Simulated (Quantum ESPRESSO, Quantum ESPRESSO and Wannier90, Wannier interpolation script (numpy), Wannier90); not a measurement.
## Strain and the Hall conductivities of Ni

How sensitive is the Hall response of Ni to the lattice?

Calculated with Quantum ESPRESSO and Wannier90; PBE, plane waves, spinors with spin–orbit coupling; Wannier interpolation.

## Step 1: The starting structure

The structure is cubic, space group Fm-3m (No. 225). Conventional cell: a = 3.524 Å, b = 3.524 Å, c = 3.524 Å, α = 90.00°, β = 90.00°, γ = 90.00°. Nearest to Ni lie 12 Ni at 2.49 Å.

The cell is taken from the Crystallography Open Database. 

## Step 2: The state with spin–orbit coupling, Quantum ESPRESSO

Anomalous and spin Hall currents need spin–orbit coupling here, so the states are spinors from the start. The run fixes the density and the energy scale for the windows of the Wannier step. With the coupling on, the direction of the moments lowers the symmetry and decides which components may be finite.

Starting order: parallel moments, majority spin along (0.00, 0.00, 1.00).

The input, scf.in:

```
&control
  calculation = 'scf', prefix = 'w', outdir = './tmp', pseudo_dir = './pseudo'
/
&system
  ibrav = 0, nat = 1, ntyp = 1
  ecutwfc = 83
  occupations = 'smearing', smearing = 'fd', degauss = 0.003675
  nbnd = 29
  noncolin = .true., lspinorb = .true.
  starting_magnetization(1) = 0.067, angle1(1) = 0.0000, angle2(1) = 0.0000
/
&electrons
  conv_thr = 1e-09, mixing_beta = 0.4, mixing_mode = 'plain', electron_maxstep = 100
/
CELL_PARAMETERS angstrom
 0.00000000 1.76193500 1.76193500
 1.76193500 0.00000000 1.76193500
 1.76193500 1.76193500 0.00000000
ATOMIC_SPECIES
 Ni 1.0 Ni.upf
ATOMIC_POSITIONS crystal
 Ni 0.00000000 0.00000000 0.00000000
K_POINTS automatic
 10 10 10 0 0 0
```

Started as:

```bash
> OMP_NUM_THREADS=1 mpirun -n 4 pw.x -nk 4 -in scf.in > scf.out
```

Log:

```text
[excerpt: banner, timings and solver notes left out]
Program PWSCF v.7.5 starts
     bravais-lattice index     =            0
     lattice parameter (alat)  =       4.7087  a.u.
     unit-cell volume          =      73.8238 (a.u.)^3
     number of atoms/cell      =            1
     number of atomic types    =            1
     number of electrons       =        18.00
     number of Kohn-Sham states=           29
[...]
Called by *egterg:
     Called by h_psi:
                                        0.00s GPU  (    1051 calls)
     General routines
     Parallel routines
=------------------------------------------------------------------------------=
   JOB DONE.
=------------------------------------------------------------------------------=
=------------------------------------------------------------------------------=
   JOB DONE.
=------------------------------------------------------------------------------=
[key lines of the parts left out:]
total magnetization       =     0.00    -0.00     0.72 Bohr mag/cell
!    total energy              =    -335.53391388 Ry
the Fermi energy is    18.5048 ev
convergence has been achieved in  10 iterations
```

Elapsed: 19 s, on 4 MPI ranks of Intel Xeon Platinum 8375C at 2.90GHz (Ice Lake), shared host; 75 s of CPU time.

This step gave:

| Property | Result |
| --- | --- |
| Fermi energy | 18.50 eV |
| magnetization | 0, 0, 0.72 μB |
| absolute magnetization | 0.82 μB |

The run ends ferromagnetic, in the typed pattern.

## Step 3: States on the Wannier mesh

This interface needs every point of a uniform mesh, without symmetry, and many empty states for the outer window.

The input, nscf.in:

```
&control
  calculation = 'nscf', prefix = 'w', outdir = './tmp', pseudo_dir = './pseudo', verbosity = 'low'
/
&system
  ibrav = 0, nat = 1, ntyp = 1
  ecutwfc = 83
  occupations = 'smearing', smearing = 'fd', degauss = 0.003675
  nbnd = 46
  noncolin = .true., lspinorb = .true.
  starting_magnetization(1) = 0.067, angle1(1) = 0.0000, angle2(1) = 0.0000
  nosym = .true., noinv = .true.
/
&electrons
  conv_thr = 1e-09, mixing_beta = 0.4, mixing_mode = 'plain', electron_maxstep = 100, diago_full_acc = .true.
/
CELL_PARAMETERS angstrom
 0.00000000 1.76193500 1.76193500
 1.76193500 0.00000000 1.76193500
 1.76193500 1.76193500 0.00000000
ATOMIC_SPECIES
 Ni 1.0 Ni.upf
ATOMIC_POSITIONS crystal
 Ni 0.00000000 0.00000000 0.00000000
K_POINTS crystal
343
 0.0000000000 0.0000000000 0.0000000000 0.00291545
 0.0000000000 0.0000000000 0.1428571429 0.00291545
 0.0000000000 0.0000000000 0.2857142857 0.00291545
 ... (the rest of the uniform mesh)
```

Started as:

```bash
> OMP_NUM_THREADS=1 mpirun -n 4 pw.x -nk 4 -in nscf.in > nscf.out
```

Log:

```text
[excerpt: banner, timings and solver notes left out]
[banner, memory and clock lines left out]
     bravais-lattice index     =            0
     lattice parameter (alat)  =       4.7087  a.u.
     unit-cell volume          =      73.8238 (a.u.)^3
     number of atoms/cell      =            1
     number of atomic types    =            1
     number of electrons       =        18.00
     number of Kohn-Sham states=           46
     kinetic-energy cutoff     =      83.0000  Ry
     charge density cutoff     =     332.0000  Ry
[...]
new r_m :   0.4125 (alat units)  1.9424 (a.u.) for type    1
     The potential is recalculated from file :
     ./tmp/w.save/charge-density
     Starting wfcs are   20 randomized atomic wfcs +   26 random wfcs
     Band Structure Calculation
     End of band structure calculation
     Number of k-points >= 100: set verbosity='high' to print the bands.
     the Fermi energy is    18.5343 ev
     (compare with:    18.5048 eV, computed in scf)
     XML data file, pseudopotentials, collected wavefunctions
                                        0.00s GPU  (    2200 calls)
                                        0.00s GPU  (    2200 calls)
```

Run time: 56 s. Hardware: 4 MPI ranks.

## Step 4: Overlaps, projections and spin matrices

Overlaps between neighbouring points give spreads and the position operator; the spin matrices serve the spin current.

The input, pw2wan.in:

```
&inputpp
  outdir = './tmp', prefix = 'w', seedname = 'w'
  write_mmn = .true., write_amn = .true., write_spn = .true., spn_formatted = .true.
/
```

Started as:

```bash
> OMP_NUM_THREADS=1 mpirun -n 4 pw2wannier90.x -in pw2wan.in > pw2wannier90.out
```

Log:

```text
[excerpt: banner, timings and solver notes left out]
[banner, memory and clock lines left out]
     Reading nscf_save data
     ./tmp/w.save/
     IMPORTANT: XC functional enforced from input :
     Exchange-correlation= PBE
                           (   1   4   3   4   0   0   0)
     Any further DFT definition will be discarded
     Please, verify this is what you really want
     Reading collected, re-writing distributed wavefunctions
      Spin CASE ( non-collinear )
  Wannier mode is: standalone
  -----------------
  *** Reading nnkp
  -----------------
[...]
0.000000    0.000000    0.000000  0  1  1    1.000000
    0.000000    0.000000    0.000000  1  1  1    1.000000
[... cut ...]
  AMN calculated
  ---------------
  *** Compute  M
  ---------------
  Number of local k points =      343
     341     342     343
  MMN calculated
  ------------------
  *** Compute  Spin
  ------------------
  Number of local k points =      343
     341     342     343
  SPIN calculated
  *** Orbital terms are not computed
  *** SHC terms are not computed
  ----------------
  *** Write bands
  ----------------
  *** Plot info is not printed
  *** Parity info is not printed
  ------------
  *** Stop pp
  ------------
     Internal routines:
     Internal routines:
```

The job ended after 21 s (4 MPI ranks).

## Step 5: Wannier90

The subspace is chosen for smoothness across the zone with the frozen states kept; with no localisation steps the functions are the projections of the trial orbitals on that subspace.

The input, w.win:

```
num_wann = 18
num_bands = 38
exclude_bands = 1-8
dis_win_max = 59.91
dis_froz_max = 21.5
dis_num_iter = 40
dis_conv_tol = 1e-7
dis_mix_ratio = 0.8
num_iter = 0
conv_tol = 1e-6
conv_window = 4
num_print_cycles = 50
guiding_centres = true
spinors = true
spn_formatted = true
write_u_matrices = true
begin projections
f=0.000000,0.000000,0.000000:s;p;d
end projections
begin unit_cell_cart
ang
 0.00000000 1.76193500 1.76193500
 1.76193500 0.00000000 1.76193500
 1.76193500 1.76193500 0.00000000
end unit_cell_cart
begin atoms_frac
Ni 0.00000000 0.00000000 0.00000000
end atoms_frac
mp_grid = 7 7 7
begin kpoints
 0.0000000000 0.0000000000 0.0000000000
 0.0000000000 0.0000000000 0.1428571429
 0.0000000000 0.0000000000 0.2857142857
 ... (the rest of the uniform mesh)
end kpoints
```

Started as:

```bash
> OMP_NUM_THREADS=1 mpirun -n 4 wannier90.x w > wannier90.out
```

Log:

```text
[excerpt: banners, tables of k-points and intermediate centres left out]
                                    SYSTEM
                                    ------
                              Lattice Vectors (Ang)
                    a_1     0.000000   1.761935   1.761935
                    a_2     1.761935   0.000000   1.761935
                    a_3     1.761935   1.761935   0.000000
                   Unit Cell Volume:      10.93955  (Ang^3)
                        Reciprocal-Space Vectors (Ang^-1)
                    b_1    -1.783035   1.783035   1.783035
[...]
 All done: wannier90 exiting
```

Wannier90's subspace iteration was stopped at its cap, which is common practice; the check of the interpolation is the first test of the model.

This step gave:

| Quantity | Value |
| --- | --- |
| gauge-invariant spread | 10.50 Å² |
| diagonal spread | 3.87e-5 Å² |
| off-diagonal spread | 9.609 Å² |
| total spread | 20.11 Å² |

Interpolated by postw90 (geninterp) along a path through the zone, the model misses the run's bands near the Fermi energy by 18 meV r.m.s. (181 meV at most).

## Step 6: Sums over the zone

The Berry curvature peaks sharply where spin–orbit coupling splits states near the Fermi energy, so the sum is repeated on finer meshes, and a temperature smooths the occupation step.

A script takes Wannier90's subspace and gauge as they are, with no iterations of its own, and reads the exact spin matrices. Pairs of states closer than 0.02 eV are damped in the spin and orbital sums (the key broadening serves the optics alone). Meshes are rounded to multiples of the Wannier mesh, and the results are averaged over the point group, which imposes its zeros and equalities. The key l_leaves_out drops the listed p shells from the orbital operator. Vectors are given as (σ_yz, σ_zx, σ_xy). The axis is that of the majority spin, which the programs print as a positive magnetization (up less down electrons); the magnetic moment of electrons points against their spin, so papers that count along it give the other sign.

The input, berry.in:

```
seed = w
model = wannier90
reduce_mesh = true
fermi_energy = 18.50481
temperature = 300
threads = 4
electrons = 10
moments = 0.000 -0.000 0.764
meshes = 49 49 49  105 105 105  154 154 154
outer_window = 9.16 59.91
frozen_window = 9.16 21.5
l_leaves_out = 2  # p shells of the metals
broadening = 0.1
plane = -0.0 -0.5 -0.5  0 1 0  0 0 1
plane_points = 61
node_window = 0.2
node_mesh = 14
```

Started as:

```bash
> python berry.py berry.in
```

Log:

```text
Wannier interpolation of Berry-phase quantities

 bands 38, functions 18, k-points 343 (7 7 7), neighbours 8
 states in the outer window: 22 to 36; frozen: 10 to 12
 subspace: Omega_I = 10.5010 A^2 [...]; least singular value of the projections 2.44e-01; [...]; share on the trial orbitals 0.9726
 total spread 20.1104 A^2
   n      centre (A)                     spread (A^2)
   1    0.0000    0.0000    0.0000     1.8464
   2    0.0000    0.0000    0.0000     1.8569
   3    0.0000    0.0000    0.0000     1.9029
   4    0.0000    0.0000    0.0000     1.9151
   5    0.0000    0.0000    0.0000     1.9029
   6    0.0000    0.0000    0.0000     1.9151
[...]
sums are averaged over 16 operations of the point group (8 with time reversal)
 Fermi level of the model for 10 electrons at 300 K: 18.5202 eV (+15 meV from the typed one)
 model ready after 10 s

 anomalous Hall conductivity at the Fermi level (S/cm)
   mesh            T = 0: yz          zx          xy    |  T: yz          zx          xy       seconds   points summed
   49   49   49          0.0         0.0      2496.3  |         0.0         0.0      2162.3      17.0    117649
  105  105  105          0.0         0.0      2386.3  |         0.0         0.0      2248.6      14.3     98784
  154  154  154          0.0         0.0      2436.7  |         0.0         0.0      2234.3      40.7    286062
 mesh 49 49 49: spin Hall z:xy x:yz y:zx    1263.5    2206.8    2064.4; orbital    1451.2    1480.4    1451.0; Nernst   0.000   0.000   1.327
 mesh 105 105 105: spin Hall z:xy x:yz y:zx    1289.1    2201.8    2062.4; orbital    1465.4    1478.7    1440.3; Nernst   0.000   0.000   2.274
 mesh 154 154 154: spin Hall z:xy x:yz y:zx    1274.0    2204.2    2065.6; orbital    1463.9    1478.7    1438.2; Nernst   0.000   0.000   1.756
 largest part removed by the averaging on the shifted mesh 49 49 49 (noise of model and mesh): ahc 22, shc 29, ohc 29

 at the Fermi level, T = 300 K: states below 10.000, density of states 1.658 /eV a cell
 anomalous Nernst conductivity yz zx xy (A/(m K)):     0.000     0.000     1.756
 plasma energies xx yy zz (eV):    6.665    6.665    6.640
 spin moment of the model (muB):    0.000    0.000    0.668
 orbital moment about the atoms (muB):   0.0000   0.0000   0.0569
 spin Hall conductivity ((hbar/e) S/cm); rows current, columns field
   x         0.0        0.0        0.0
             0.0        0.0     2204.2
             0.0    -2065.6        0.0
   y         0.0        0.0    -2204.2
             0.0        0.0        0.0
          2065.6        0.0        0.0
   z         0.0     1274.0        0.0
         -1274.0        0.0        0.0
             0.0        0.0        0.0
 orbital (atom-centred) Hall conductivity ((hbar/e) S/cm); rows current, columns field
   x         0.0        0.0        0.0
             0.0        0.0     1478.7
             0.0    -1438.2        0.0
   y         0.0        0.0    -1478.7
             0.0        0.0        0.0
          1438.2        0.0        0.0
   z         0.0     1463.9        0.0
         -1463.9        0.0        0.0
             0.0        0.0        0.0
[...]
curvature map on 61 x 61 points: largest |Omega| x y z (A^2)      781.2      500.0      500.4

 touching points of neighbouring bands within 0.2 eV: 31 found (7 s; the search isn't exhaustive)
    k (fractional)              lower band  E-EF (eV)  Chern number
  -0.1022  -0.1022   0.2645       11      -0.030 line or unresolved
   0.4657   0.4671  -0.0672        8       0.029 line or unresolved
   0.1022   0.1022  -0.2645       11      -0.030 line or unresolved
   0.4675   0.4653  -0.0672        8       0.029 line or unresolved
  -0.3569  -0.3569   0.0000       11      -0.059       -1
   0.3569   0.3569   0.0000       11      -0.059       +1
  -0.3667  -0.3667  -0.2645       11      -0.030 line or unresolved
   0.3667   0.3667   0.2645       11      -0.030 line or unresolved
  -0.1022  -0.3667   0.0000       11      -0.030 line or unresolved
  -0.3667  -0.1022   0.0000       11      -0.030 line or unresolved
   0.1022   0.3667   0.0000       11      -0.030 line or unresolved
   0.3667   0.1022   0.0000       11      -0.030 line or unresolved
   0.3727   0.3727   0.0000       10      -0.031       -2
   0.4633  -0.4698  -0.0065        8       0.029 line or unresolved
  -0.4698   0.4633  -0.0065        8       0.029 line or unresolved
  -0.3621  -0.0492  -0.4113        9      -0.123 line or unresolved
  -0.0492  -0.3621  -0.4113        9      -0.123 line or unresolved
  -0.0486   0.4514  -0.5000        8       0.014       -1
   0.4514  -0.0486  -0.5000        8       0.014       -1
  -0.4514   0.0486  -0.5000        8       0.014       +1
   0.0486  -0.4514  -0.5000        8       0.014       +1
  -0.3727  -0.3727   0.0000       10      -0.031       +2
  -0.4632   0.4701   0.0069        8       0.029 line or unresolved
   0.4701  -0.4632   0.0069        8       0.029 line or unresolved
  -0.0339  -0.3947  -0.3824        9      -0.115       -1
  -0.3947  -0.0339  -0.3824        9      -0.115       -1
   0.3584  -0.0534   0.3050        9      -0.145 line or unresolved
  -0.0534   0.3584   0.3050        9      -0.145 line or unresolved
  -0.4586  -0.4775   0.0639        8       0.030 line or unresolved
  -0.3800  -0.0049  -0.3849        8      -0.077 line or unresolved
  -0.0049  -0.3800  -0.3849        8      -0.077 line or unresolved

 done after 91 s
```

Wall time 91 s (4 threads); peak memory 0.39 GiB.

The model follows the run's bands within 1.5 eV of the Fermi energy to 18 meV r.m.s. and 181 meV at worst, inside the 50 and 400 meV that were set as limits.

On the meshes from coarse to fine the Hall conductivity along the spin axis at 300 K reads 2162, 2249 and 2234 S/cm. The last step changes it by under 1 %, so at the Fermi energy the sum has settled for this model.

On the meshes from coarse to fine the spin Hall component z:xy at 300 K reads 1264, 1289 and 1274 (hbar/e) S/cm. The last step changes it by about 1 %, so at the Fermi energy the sum has settled for this model.

T = 300 K, mesh [154, 154, 154]. Anomalous Hall conductivity, xy against shift of the Fermi energy, zero at the neutral filling:

shift of the Fermi energy (eV), anomalous Hall conductivity, xy (S/cm) and a bar from the least value:
```
    -1.50      -1424 ########
    -1.40       -724 ############
    -1.30       -561 #############
    -1.20       -747 ############
    -1.10      -1170 #########
    -1.00      -1734 ######
    -0.90      -2369 ##
    -0.80      -2651 
    -0.65      -1575 #######
    -0.55       -615 #############
    -0.45       -327 ##############
    -0.35        -81 ################
    -0.25        266 ##################
    -0.15        929 ######################
    -0.05       2123 #############################
     0.00       2234 ##############################
     0.05       1911 ############################
     0.15       1362 #########################
     0.25       1039 #######################
     0.35        632 ####################
     0.45        340 ##################
     0.55        241 ##################
     0.65        188 #################
     0.80        138 #################
     0.90        116 #################
     1.00         98 #################
     1.10         84 #################
     1.20         73 #################
     1.30         64 #################
     1.40         56 #################
     1.50         50 #################
```

T = 300 K, mesh [154, 154, 154]. Table of spin Hall conductivity, z:xy by shift of the Fermi energy, zero at the neutral filling:

```csv
shift of the Fermi energy (eV),"spin Hall conductivity, z:xy ((hbar/e) S/cm)"
-1.50,-634
-1.40,-597
-1.30,-391
-1.20,-232
-1.10,-124
-1.00,245
-0.90,1009
-0.80,1222
-0.65,367
-0.55,239
-0.45,251
-0.35,307
-0.25,429
-0.15,706
-0.05,1201
0.00,1274
0.05,1156
0.15,971
0.25,687
0.35,440
0.45,279
0.55,219
0.65,184
0.80,148
0.90,130
1.00,116
1.10,105
1.20,94.8
1.30,86.3
1.40,79
1.50,72.6
```

## Step 7: SCF on spinors, Quantum ESPRESSO

The cell is changed (axial strain -0.040, counted from the unstrained cell), and the chain is run anew.

Starting order: parallel moments, majority spin along (0.00, 0.00, 1.00).

The cell differs from the one that the last finished run ended in (a 2.492 → 2.469 Å, b 2.492 → 2.469 Å, c 2.492 → 2.543 Å, α 60.0 → 59.0°, β 60.0 → 59.0°, γ 60.0 → 62.0°).

Edit scf.in of step 2 so:

```diff
@@ -15,5 +15,5 @@
 CELL_PARAMETERS angstrom
- 0.00000000 1.76193500 1.76193500
- 1.76193500 0.00000000 1.76193500
- 1.76193500 1.76193500 0.00000000
+ 0.00000000 1.79826738 1.69145760
+ 1.79826738 0.00000000 1.69145760
+ 1.79826738 1.79826738 0.00000000
 ATOMIC_SPECIES
```

Started as:

```bash
> OMP_NUM_THREADS=1 mpirun -n 4 pw.x -nk 4 -in scf.in > scf.out
```

Log:

```text
[excerpt: banner, timings and solver notes left out]
[banner, memory and clock lines left out]
     bravais-lattice index     =            0
     lattice parameter (alat)  =       4.6653  a.u.
     unit-cell volume          =      73.8238 (a.u.)^3
     number of atoms/cell      =            1
     number of atomic types    =            1
     number of electrons       =        18.00
[...]
xc contribution           =     -42.83945293 Ry
     ewald contribution        =    -223.06734831 Ry
     total magnetization       =    -0.00     0.00     0.71 Bohr mag/cell
     absolute magnetization    =     0.81 Bohr mag/cell
     convergence has been achieved in  10 iterations
     XML data file, charge density, pseudopotentials, collected wavefunctions
                                        0.00s GPU  (     997 calls)
                                        0.00s GPU  (     997 calls)
[key lines of the parts left out:]
!    total energy              =    -335.53323568 Ry
the Fermi energy is    18.4972 ev
```

Run time: 19 s. Hardware: 4 MPI ranks.

This step gave:

```yaml
fermi_energy: 18.50 eV
magnetization: 0, 0, 0.71 μB
absolute_magnetization: 0.81 μB
```

The run ends ferromagnetic, in the typed pattern.

(Continued in part 2 of 2.)

[Logs and program files are shortened in this print: banners, set-up blocks, solver, clock and traceback lines can be left out without a mark of their own.]

[Logs are printed without paths, hosts, clocks, repeated set-up lines and the standing remarks that a program may print on its own settings, such as how far it seeks lower states.]

[Hosts, paths, dates, database ids (printed as entryN), source tags and the programs' standing remarks are cut or masked in the printed files.]

[Where a cell is said to come from a database of computed structures, the database is the Materials Project.]

[Lattice constants of own cells that a recipe calls measured were typed without a cited source.]
